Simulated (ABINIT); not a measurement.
# Li2HN (R3m): G0W0 with ABINIT, start to end, part 2 of 3

How does a plane-wave GW calculation on Li2HN (R3m) run from the first input to the gap?

ABINIT 10.8.3; PBEsol and many-body steps on it, plane waves. Known limits of the many-body steps: not at the basis limit; coarse k mesh.

So far. Step 2 (Ground state): The gap is direct, at Γ.

## (3) Bands along the symmetry lines

Level of this step: DFT, PBEsol, plane waves, norm-conserving pseudopotentials (ABINIT).

Levels along a band path, at the cheap level, show where the edges lie and whether the meshes to come will hold them.

Input file run.abi:

```
acell 3*1.0 Angstrom
rprim 
  1.801550854310 1.040125870694 3.032341226900
  -1.801550854310 1.040125870694 3.032341226900
  0.000000000000 -2.080251741389 3.032341226900
ntypat 3
znucl 3 1 7
natom 4
typat 1 1 2 3
xred 
  0.282210000000 0.282210000000 0.282210000000
  0.747246000000 0.747246000000 0.747246000000
  0.088517000000 0.088517000000 0.088517000000
  0.975026000000 0.975026000000 0.975026000000
pp_dirpath "pseudos"
pseudos "Li.upf, H.upf, N.upf"
ecut 36
iscf -2
irdden 1
kptopt 0
nkpt 59
kpt 
  0.00000000 0.00000000 0.00000000
  -0.06250000 -0.06250000 -0.06250000
  -0.12500000 -0.12500000 -0.12500000
  -0.18750000 -0.18750000 -0.18750000
  -0.25000000 -0.25000000 -0.25000000
  -0.31250000 -0.31250000 -0.31250000
  -0.37500000 -0.37500000 -0.37500000
  -0.43750000 -0.43750000 -0.43750000
  -0.50000000 -0.50000000 -0.50000000
  -0.50000000 -0.46813804 -0.53186197
  -0.50000000 -0.43627607 -0.56372393
  -0.50000000 -0.40441410 -0.59558590
  -0.50000000 -0.37255214 -0.62744786
  -0.50000000 -0.34069017 -0.65930983
  -0.50000000 -0.30882821 -0.69117179
  -0.50000000 -0.27696624 -0.72303376
  -0.50000000 -0.24510428 -0.75489572
  -0.24510428 0.24510428 -0.50000000
  -0.21446624 0.21446624 -0.50000000
  -0.18382821 0.18382821 -0.50000000
  -0.15319018 0.15319018 -0.50000000
  -0.12255214 0.12255214 -0.50000000
  -0.09191410 0.09191410 -0.50000000
  -0.06127607 0.06127607 -0.50000000
  -0.03063804 0.03063804 -0.50000000
  0.00000000 0.00000000 -0.50000000
  0.00000000 0.00000000 -0.43750000
  0.00000000 0.00000000 -0.37500000
  0.00000000 0.00000000 -0.31250000
  0.00000000 0.00000000 -0.25000000
  0.00000000 0.00000000 -0.18750000
  0.00000000 0.00000000 -0.12500000
  0.00000000 0.00000000 -0.06250000
  0.00000000 0.00000000 0.00000000
  0.00000000 0.04656902 -0.04656902
  0.00000000 0.09313803 -0.09313803
  0.00000000 0.13970705 -0.13970705
  0.00000000 0.18627607 -0.18627607
  0.00000000 0.23284509 -0.23284509
  0.00000000 0.27941410 -0.27941410
  0.00000000 0.32598312 -0.32598312
  0.00000000 0.37255214 -0.37255214
  -0.37255214 0.00000000 -0.62744786
  -0.38848312 0.00000000 -0.61151688
  -0.40441410 0.00000000 -0.59558589
  -0.42034509 0.00000000 -0.57965491
  -0.43627607 0.00000000 -0.56372393
  -0.45220705 0.00000000 -0.54779295
  -0.46813804 0.00000000 -0.53186197
  -0.48406902 0.00000000 -0.51593098
  -0.50000000 0.00000000 -0.50000000
  -0.43750000 0.00000000 -0.43750000
  -0.37500000 0.00000000 -0.37500000
  -0.31250000 0.00000000 -0.31250000
  -0.25000000 0.00000000 -0.25000000
  -0.18750000 0.00000000 -0.18750000
  -0.12500000 0.00000000 -0.12500000
  -0.06250000 0.00000000 -0.06250000
  0.00000000 0.00000000 0.00000000
istwfk *1
nband 13
nbdbuf 2
tolwfr 1e-08
nstep 40
prtwf 0
prtvol 0
indata_prefix "in"
outdata_prefix "out"
tmpdata_prefix "tmp"
```

Command:

```
> OMP_NUM_THREADS=1 mpirun -n 4 abinit run.abi > log
```

Numbers of over 12 decimals in the logs are rounded to 6 here.

The log of the run:

```text
.Version 10.8.3 of ABINIT. v10.8.2 released Aug 2026.

 Symmetries : space group R3 m (#160); Bravais hR (rhombohedral)
[... echo of the input left out ...]
== DATASET  1 ==================================================================
-   mpi_nproc: 4, omp_nthreads: 1 (-1 if OMP is not activated)

--- !DatasetInfo
iteration_state: {dtset: 1, }
dimensions: {natom: 4, nkpt: 59, mband: 13, nsppol: 1, nspinor: 1, nspden: 1, mpw: 2397, }
cutoff_energies: {ecut:  36.0, pawecutdg:  -1.0, }
electrons: {nelect:   1.20000000E+01, charge:   0.00000000E+00, occopt:   1.00000000E+00, tsmear:   1.00000000E-02, }

 Real(R)+Recip(G) space primitive vectors, cartesian coordinates (Bohr,Bohr^-1):
 R(1)=  3.4044377  1.9655530  5.7302944  G(1)=  0.1468671  0.0847938  0.0581704
 R(2)= -3.4044377  1.9655530  5.7302944  G(2)= -0.1468671  0.0847938  0.0581704
 R(3)=  0.0000000 -3.9311061  5.7302944  G(3)=  0.0000000 -0.1695876  0.0581704
 Unit cell volume ucvol=  2.3006913E+02 bohr^3
 Angles (23,13,12)=  5.86694919E+01  5.86694919E+01  5.86694919E+01 degrees

 getcut: wavevector=  0.0000  0.0000  0.0000  ngfft=  40  40  40
         ecut(hartree)=     36.000   => boxcut(ratio)=   2.13203

--- Pseudopotential description ------------------------------------------------
- Li Generated using ONCVPSP code by D. R. Hamann
-  3.00000   3.00000  180301                  znucl, zion, pspdat
12 -116133 1 -1 1944                          pspcod,pspxc,lmax,lloc,mmax
     nproj     2     2
  pspatm : epsatm=    2.60875052
         --- l  ekb(1:nproj) -->
             0   -4.855856   -1.482423
             1   -2.171544   -0.427615
 pspatm: atomic psp has been read  and splines computed

- H Generated using ONCVPSP code by D. R. Hamann
-  1.00000   1.00000  180301                  znucl, zion, pspdat
12 -116133 1 -1 1180                          pspcod,pspxc,lmax,lloc,mmax
     nproj     2     1
  pspatm : epsatm=    0.35585368
         --- l  ekb(1:nproj) -->
             0   -1.674911   -0.523609
             1   -0.494138
 pspatm: atomic psp has been read  and splines computed

- N Generated using ONCVPSP code by D. R. Hamann
-  7.00000   5.00000  180301                  znucl, zion, pspdat
12 -116133 1 -1 1058                          pspcod,pspxc,lmax,lloc,mmax
     nproj     2     2
  pspatm : epsatm=    5.26508482
         --- l  ekb(1:nproj) -->
[...]
pspatm: atomic psp has been read  and splines computed

--------------------------------------------------------------------------------

================================================================================
 prteigrs : about to open file out_EIG
 Non-SCF case, kpt    1 (  0.00000  0.00000  0.00000), residuals and eigenvalues=
  2.21E-09  1.22E-09  6.17E-09  7.02E-09  2.55E-09  2.21E-09  7.52E-10  9.70E-09
  3.50E-09  5.39E-09  8.92E-09  9.73E-06  3.23E-06
[...]
5.2883E-01
[...]
Non-SCF case, kpt   58 ( -0.06250  0.00000 -0.06250), residuals and eigenvalues=
[...]
5.9093E-01
 Non-SCF case, kpt   59 (  0.00000  0.00000  0.00000), residuals and eigenvalues=
[...]
-1.5718E+00 -1.5532E+00 -4.6941E-01 -7.3021E-02  4.9400E-02  4.9400E-02
  1.3791E-01  2.9872E-01  3.5912E-01  3.5912E-01  5.2063E-01  5.8293E-01
  5.8293E-01

--- !ResultsGS
iteration_state: {dtset: 1, }
comment   : Summary of ground state results
lattice_vectors:
- [  3.4044377,   1.9655530,   5.7302944, ]
- [ -3.4044377,   1.9655530,   5.7302944, ]
- [  0.0000000,  -3.9311061,   5.7302944, ]
lattice_lengths: [   6.94909,    6.94909,    6.94909, ]
lattice_angles: [ 58.669,  58.669,  58.669, ] # degrees, (23, 13, 12)
lattice_volume:   2.3006913E+02
convergence: {deltae:  0.000E+00, res2:  0.000E+00, residm:  9.987E-09, diffor:  0.000E+00, }
etotal    :  -2.52857772E+01
entropy   :   0.00000000E+00
fermie    :   4.93996043E-02
cartesian_stress_tensor: null
pressure_GPa: null
xred      :
- [  2.8221E-01,   2.8221E-01,   2.8221E-01, Li]
- [  7.4725E-01,   7.4725E-01,   7.4725E-01, Li]
- [  8.8517E-02,   8.8517E-02,   8.8517E-02,  H]
- [  9.7503E-01,   9.7503E-01,   9.7503E-01,  N]
cartesian_forces: null
force_length_stats: {min: null, max: null, mean: null, }

 Integrated electronic density in atomic spheres:
 ------------------------------------------------
 Atom  Sphere_radius  Integrated_density
[...]
================================================================================

 ----iterations are completed or convergence reached----

 Mean square residual over all n,k,spin=   40.678E-10; max=  99.874E-10
 reduced coordinates (array xred) for    4 atoms
[...]
0.088517000000      0.088517000000      0.088517000000
       0.975026000000      0.975026000000      0.975026000000

 cartesian coordinates (angstrom) at end:
    1      0.000000    -2.8e-13     2.567271
    2     -0.000000    -7.5e-13     6.797715
    3      0.000000    -9e-14     0.805241
    4     -0.000000    -9.7e-13     8.869835
 length scales=  1.889726125908  1.889726125908  1.889726125908 bohr
              =  1.000000000000  1.000000000000  1.000000000000 angstroms
 prteigrs : about to open file out_EIG
 Eigenvalues (hartree) for nkpt=  59  k points:
 kpt#   1, nband= 13, wtk=  1.00000, kpt=  0.0000  0.0000  0.0000 (reduced coord)
[...]
kpt#   2, nband= 13, wtk=  1.00000, kpt= -0.0625 -0.0625 -0.0625 (reduced coord)
[...]
kpt#   3, nband= 13, wtk=  1.00000, kpt= -0.1250 -0.1250 -0.1250 (reduced coord)
[...]
kpt#  58, nband= 13, wtk=  1.00000, kpt= -0.0625  0.0000 -0.0625 (reduced coord)
  -1.57182   -1.55321   -0.46887   -0.07562    0.04474    0.04694    0.14428    0.29946
   0.36175    0.36275    0.50239    0.55894    0.59093
 kpt#  59, nband= 13, wtk=  1.00000, kpt=  0.0000  0.0000  0.0000 (reduced coord)
  -1.57185   -1.55320   -0.46941   -0.07302    0.04940    0.04940    0.13791    0.29872
   0.35912    0.35912    0.52063    0.58293    0.58293

== END DATASET(S) ==============================================================
================================================================================

 -outvars: echo values of variables after computation  --------
            nband          13
             nkpt          59
          spgroup         160
 [... the other variables as echoed above ...]

 Calculation completed.
```

It took 7.9 s on 4 MPI ranks of Arm Neoverse V1, shared host; peak memory 0.27 GiB; 31 s of CPU time.

This step gave:

| Item | Value |
| --- | --- |
| gap | 2.408 eV |
| k of the valence top | 0, 0, 0 |
| k of the conduction bottom | 0, 0, 0 |
| least direct gap | 2.408 eV |

The gap is 2.408 eV, as in the run before at this level.

Electronic bands along the path, in eV, zero at the top of the highest filled band; v1 is the highest filled band, c1 the lowest empty one:

| point | v4 | v3 | v2 | v1 | c1 | c2 | c3 | c4 |
| --- | --- | --- | --- | --- | --- | --- | --- | --- |
| Γ | -14.12 | -3.33 | 0.00 | 0.00 | 2.41 | 6.78 | 8.43 | 8.43 |
| halfway | -13.92 | -4.77 | -0.23 | -0.23 | 3.91 | 7.25 | 8.80 | 8.80 |
| T | -13.68 | -5.90 | -0.43 | -0.43 | 5.62 | 7.23 | 8.48 | 8.48 |
| halfway | -13.68 | -5.57 | -1.08 | -0.86 | 4.99 | 7.53 | 8.76 | 9.53 |
| H2 | -13.70 | -4.77 | -1.92 | -1.48 | 4.54 | 6.78 | 9.43 | 10.14 |
| jump to H0 | -13.70 | -4.77 | -1.92 | -1.48 | 4.54 | 6.78 | 9.43 | 10.14 |
| halfway | -13.78 | -4.24 | -2.33 | -1.07 | 4.82 | 6.08 | 9.33 | 9.97 |
| L | -13.83 | -4.23 | -2.23 | -0.53 | 4.68 | 6.94 | 8.20 | 8.45 |
| halfway | -13.98 | -3.73 | -1.42 | -0.28 | 3.66 | 6.96 | 8.65 | 8.85 |
| Γ | -14.12 | -3.33 | 0.00 | 0.00 | 2.41 | 6.78 | 8.43 | 8.43 |
| halfway | -13.94 | -3.69 | -1.83 | -0.65 | 4.17 | 6.44 | 8.68 | 9.64 |
| S0 | -13.73 | -4.49 | -2.15 | -1.35 | 3.88 | 7.26 | 9.85 | 10.29 |
| jump to S2 | -13.73 | -4.49 | -2.15 | -1.35 | 3.88 | 7.26 | 9.85 | 10.29 |
| halfway | -13.71 | -4.67 | -1.78 | -1.44 | 3.12 | 7.70 | 9.98 | 10.41 |
| F | -13.71 | -4.73 | -1.61 | -1.43 | 2.77 | 7.70 | 10.20 | 10.58 |
| halfway | -13.92 | -4.13 | -1.05 | -0.79 | 3.56 | 7.05 | 9.06 | 9.40 |
| Γ | -14.12 | -3.33 | 0.00 | 0.00 | 2.41 | 6.78 | 8.43 | 8.43 |

The electronic bands as a text plot (rows in eV, shown from -8.0 to 8.4 only; labels by their first letter):

```
    8.1 |                      ++++
    7.4 |   ++++++++++++                           ++++++++++
    6.7 |+++            ++    +++++++++++++++++  ++          ++++
    6.0 |                 ++++                 ++
    5.3 |      +++++++
    4.6 |     +       +++++++++++++            ++++
    4.0 |    +                     ++        ++    +
    3.3 |   +                        +     ++       ++   ++++++
    2.6 |+++                          +++++           +++      ++
    1.9 |
    1.2 |
    0.5 |
   -0.1 |**********               ***********                 ***
   -0.8 |         *****     ******   **    * ****         ****
   -1.5 |             ******       **       ***  **********
   -2.2 |               ***********            ******
   -2.9 |
   -3.6 |***                        ************             ****
   -4.2 |   *            ***********            ****     ****
   -4.9 |    **        **                           *****
   -5.6 |      ********
   -6.3 |
   -7.0 |
   -7.7 |
         Γ       T     H|H     L        Γ         S|S F         Γ
```

## (4) Empty states on the mesh, 4×4×4 mesh, 29 bands

The sums over transitions need many empty states on a uniform mesh; this step solves for them.

Input file run.abi:

```
acell 3*1.0 Angstrom
rprim 
  1.801550854310 1.040125870694 3.032341226900
  -1.801550854310 1.040125870694 3.032341226900
  0.000000000000 -2.080251741389 3.032341226900
ntypat 3
znucl 3 1 7
natom 4
typat 1 1 2 3
xred 
  0.282210000000 0.282210000000 0.282210000000
  0.747246000000 0.747246000000 0.747246000000
  0.088517000000 0.088517000000 0.088517000000
  0.975026000000 0.975026000000 0.975026000000
pp_dirpath "pseudos"
pseudos "Li.upf, H.upf, N.upf"
ecut 36
ngkpt 4 4 4
nshiftk 1
shiftk 0 0 0
kptopt 1
chksymbreak 0
iscf -2
irdden 1
istwfk *1
nband 29
nbdbuf 4
tolwfr 1e-09
nstep 60
prtvol 0
indata_prefix "in"
outdata_prefix "out"
tmpdata_prefix "tmp"
```

The log of the run:

```text
.Version 10.8.3 of ABINIT. v10.8.2 released Aug 2026.

 Symmetries : space group R3 m (#160); Bravais hR (rhombohedral)
[... echo of the input left out ...]
== DATASET  1 ==================================================================
-   mpi_nproc: 4, omp_nthreads: 1 (-1 if OMP is not activated)

--- !DatasetInfo
iteration_state: {dtset: 1, }
dimensions: {natom: 4, nkpt: 13, mband: 29, nsppol: 1, nspinor: 1, nspden: 1, mpw: 2393, }
cutoff_energies: {ecut:  36.0, pawecutdg:  -1.0, }
electrons: {nelect:   1.20000000E+01, charge:   0.00000000E+00, occopt:   1.00000000E+00, tsmear:   1.00000000E-02, }

 Real(R)+Recip(G) space primitive vectors, cartesian coordinates (Bohr,Bohr^-1):
 R(1)=  3.4044377  1.9655530  5.7302944  G(1)=  0.1468671  0.0847938  0.0581704
 R(2)= -3.4044377  1.9655530  5.7302944  G(2)= -0.1468671  0.0847938  0.0581704
 R(3)=  0.0000000 -3.9311061  5.7302944  G(3)=  0.0000000 -0.1695876  0.0581704
 Unit cell volume ucvol=  2.3006913E+02 bohr^3
 Angles (23,13,12)=  5.86694919E+01  5.86694919E+01  5.86694919E+01 degrees

 getcut: wavevector=  0.0000  0.0000  0.0000  ngfft=  40  40  40
         ecut(hartree)=     36.000   => boxcut(ratio)=   2.13203

--- Pseudopotential description ------------------------------------------------
- Li Generated using ONCVPSP code by D. R. Hamann
-  3.00000   3.00000  180301                  znucl, zion, pspdat
12 -116133 1 -1 1944                          pspcod,pspxc,lmax,lloc,mmax
     nproj     2     2
  pspatm : epsatm=    2.60875052
         --- l  ekb(1:nproj) -->
             0   -4.855856   -1.482423
             1   -2.171544   -0.427615
 pspatm: atomic psp has been read  and splines computed

- H Generated using ONCVPSP code by D. R. Hamann
-  1.00000   1.00000  180301                  znucl, zion, pspdat
12 -116133 1 -1 1180                          pspcod,pspxc,lmax,lloc,mmax
     nproj     2     1
  pspatm : epsatm=    0.35585368
         --- l  ekb(1:nproj) -->
             0   -1.674911   -0.523609
             1   -0.494138
 pspatm: atomic psp has been read  and splines computed

- N Generated using ONCVPSP code by D. R. Hamann
-  7.00000   5.00000  180301                  znucl, zion, pspdat
12 -116133 1 -1 1058                          pspcod,pspxc,lmax,lloc,mmax
     nproj     2     2
  pspatm : epsatm=    5.26508482
         --- l  ekb(1:nproj) -->
[...]
pspatm: atomic psp has been read  and splines computed

--------------------------------------------------------------------------------

================================================================================
 prteigrs : about to open file out_EIG
 Non-SCF case, kpt    1 (  0.00000  0.00000  0.00000), residuals and eigenvalues=
  8.05E-11  7.95E-11  3.39E-10  4.60E-10  1.65E-10  5.63E-10  2.66E-10  8.18E-11
  1.12E-10  7.83E-10  1.30E-10  8.82E-11  8.85E-10  2.58E-11  1.18E-10  1.49E-10
  5.07E-10  1.16E-10  3.78E-10  1.78E-10  3.50E-10  6.10E-10  5.62E-10  9.41E-10
  6.46E-10  4.01E-10  8.64E-10  5.38E-08  1.86E-06
 -1.5718E+00 -1.5532E+00 -4.6941E-01 -7.3021E-02  4.9400E-02  4.9400E-02
  1.3791E-01  2.9872E-01  3.5912E-01  3.5912E-01  5.2063E-01  5.8293E-01
  5.8293E-01  6.0025E-01  6.0025E-01  7.2779E-01  8.6037E-01  8.8420E-01
  8.8420E-01  9.0234E-01  1.1211E+00  1.3454E+00  1.3454E+00  1.4253E+00
  1.4253E+00  1.4434E+00  1.4434E+00  1.4824E+00  1.5174E+00
 prteigrs : prtvol=0 or 1, do not print more k-points.

--- !ResultsGS
iteration_state: {dtset: 1, }
comment   : Summary of ground state results
lattice_vectors:
- [  3.4044377,   1.9655530,   5.7302944, ]
- [ -3.4044377,   1.9655530,   5.7302944, ]
- [  0.0000000,  -3.9311061,   5.7302944, ]
lattice_lengths: [   6.94909,    6.94909,    6.94909, ]
lattice_angles: [ 58.669,  58.669,  58.669, ] # degrees, (23, 13, 12)
lattice_volume:   2.3006913E+02
convergence: {deltae:  0.000E+00, res2:  0.000E+00, residm:  9.973E-10, diffor:  0.000E+00, }
etotal    :  -2.52857772E+01
entropy   :   0.00000000E+00
fermie    :   4.93996043E-02
cartesian_stress_tensor: null
pressure_GPa: null
xred      :
- [  2.8221E-01,   2.8221E-01,   2.8221E-01, Li]
- [  7.4725E-01,   7.4725E-01,   7.4725E-01, Li]
- [  8.8517E-02,   8.8517E-02,   8.8517E-02,  H]
- [  9.7503E-01,   9.7503E-01,   9.7503E-01,  N]
cartesian_forces: null
force_length_stats: {min: null, max: null, mean: null, }

 Integrated electronic density in atomic spheres:
 ------------------------------------------------
 Atom  Sphere_radius  Integrated_density
[...]
================================================================================

 ----iterations are completed or convergence reached----

 Mean square residual over all n,k,spin=   34.329E-11; max=  99.726E-11
 reduced coordinates (array xred) for    4 atoms
[...]
0.088517000000      0.088517000000      0.088517000000
       0.975026000000      0.975026000000      0.975026000000

 cartesian coordinates (angstrom) at end:
    1      0.000000    -2.8e-13     2.567271
    2     -0.000000    -7.5e-13     6.797715
    3      0.000000    -9e-14     0.805241
    4     -0.000000    -9.7e-13     8.869835
 length scales=  1.889726125908  1.889726125908  1.889726125908 bohr
              =  1.000000000000  1.000000000000  1.000000000000 angstroms
 prteigrs : about to open file out_EIG
 Eigenvalues (hartree) for nkpt=  13  k points:
 kpt#   1, nband= 29, wtk=  0.01563, kpt=  0.0000  0.0000  0.0000 (reduced coord)
  -1.57185   -1.55320   -0.46941   -0.07302    0.04940    0.04940    0.13791    0.29872
   0.35912    0.35912    0.52063    0.58293    0.58293    0.60025    0.60025    0.72779
   0.86037    0.88420    0.88420    0.90234    1.12113    1.34539    1.34539    1.42527
   1.42527    1.44335    1.44335    1.48238    1.51737
 prteigrs : prtvol=0 or 1, do not print more k-points.

== END DATASET(S) ==============================================================
================================================================================

 -outvars: echo values of variables after computation  --------
            nband          29
             nkpt          13
          spgroup         160
 [... the other variables as echoed above ...]

 Calculation completed.
```

Elapsed: 6.3 s, on 4 MPI ranks; peak memory 0.25 GiB.

This step gave:

```yaml
gap: 2.408 eV
k_of_the_valence_top: 0, 0, 0
k_of_the_conduction_bottom: 0, 0, 0
least_direct_gap: 2.408 eV
k_points_computed: 13
lowest_point_of_the_top_converged_band_above_the_valence_top: 32.19 eV
```

On this mesh the gap is 2.408 eV.

(Continued in part 3 of 3.)

[Paths, hosts, dates, memory and timing lines, banners, echoed tables and standing remarks are left out of the program output.]

[Logs are printed without paths, hosts, clocks, repeated set-up lines and the standing remarks that a program may print on its own settings, such as how far it seeks lower states.]

[Runs of the session that timed out or met a known fault of the program may be left out.]

[Hosts, paths, dates, database ids (printed as entryN), source tags and the programs' standing remarks are cut or masked in the printed files.]

[G0W0 gaps are taken among the corrected bands and points alone; a level outside them can change the order at an edge.]

[Where the unnamed code stands beside ABINIT at settings called matched, ABINIT's density can come from a denser mesh and the files from another edition; pairs whose starting gaps differed by over 0.03 eV were left out, so agreement reads better than it is.]
